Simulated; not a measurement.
The system is VBr3, space group P6_3/mmc.

Symmetry: P6_3/mmc, No. 194, hexagonal system. The conventional cell has a = 9.943 Å, b = 9.943 Å, c = 3.363 Å, α = 90.00°, β = 90.00°, γ = 120.00°. Nearest to V lie 6 Br at 2.56 Å. Br has 2 V at 2.56 Å nearest. Farther neighbours and most contacts between anions are not listed.

```xyz
8
Lattice="9.9427 0.0000 0.0000 -4.9713 8.6106 0.0000 0.0000 0.0000 3.3635" Properties=species:S:1:pos:R:3 pbc="T T T"
V     4.9713    2.8702    0.8409
V     0.0000    5.7404    2.5226
Br    3.2956    1.9027    2.5226
Br    6.6471    1.9027    2.5226
Br    4.9713    4.8052    2.5226
Br    1.6757    6.7079    0.8409
Br   -1.6757    6.7079    0.8409
Br    0.0000    3.8055    0.8409
```

Level of theory: PBE with U = 3.2 eV on V d; plane-wave spin-polarised DFT, collinear, PAW, self-consistent single point; PAW set soft_1. Settings: cutoff 420 eV, 4×4×8 k-mesh, Fermi-Dirac occupations, smearing width 0.05 eV, search for lower states off, initial order antiferro +-, supercell matrix ([1, 0, 0], [0, 1, 0], [0, 0, 1]), start orbitals matrices of the lowest run so far, PAW set soft 1, starting moments 2 -2 0 0 0 0 0 0 μB. Functional: PBE with U = 3.2 eV on V d. The cell is a computed entry of a database, at its computed volume; whether it is the phase that this substance takes at low temperature was not checked, so the results belong to this structure alone. The program's own search for lower states was off in the run that this rests on.

**Question.** What does the calculation give for the site moment?

Opposed moments of equal size cancel, so the cell has no net moment. Symmetry leaves 2 kinds of site among the 8 atoms, and equivalent atoms carry values of equal size. Of the site moment by atom, the largest in size is 1.91 μB, on V1.

Site moment by atom:

| atom | site moment (μB) |
| --- | --- |
| V1 | 1.91 |
| V2 | -1.91 |
| Br3 | -0.05 |
| Br4 | -0.05 |
| Br5 | -0.05 |
| Br6 | 0.05 |
| Br7 | 0.05 |
| Br8 | 0.05 |

Cost of the run (SCF, PBE+U, spin-polarised, VBr3, 8 atoms, k-mesh 4×4×8, cutoff 420 eV): 44 s of wall time on 4 threads of Arm Neoverse V1, shared host.

[Logs and program files are shortened in this print: banners, set-up blocks, solver, clock and traceback lines can be left out without a mark of their own.]

[Logs are printed without paths, hosts, clocks, repeated set-up lines and the standing remarks that a program may print on its own settings, such as how far it seeks lower states.]

[Hosts, paths, dates, database ids (printed as entryN), source tags and the programs' standing remarks are cut or masked in the printed files.]

[Where a cell is said to come from a database of computed structures, the database is the Materials Project.]
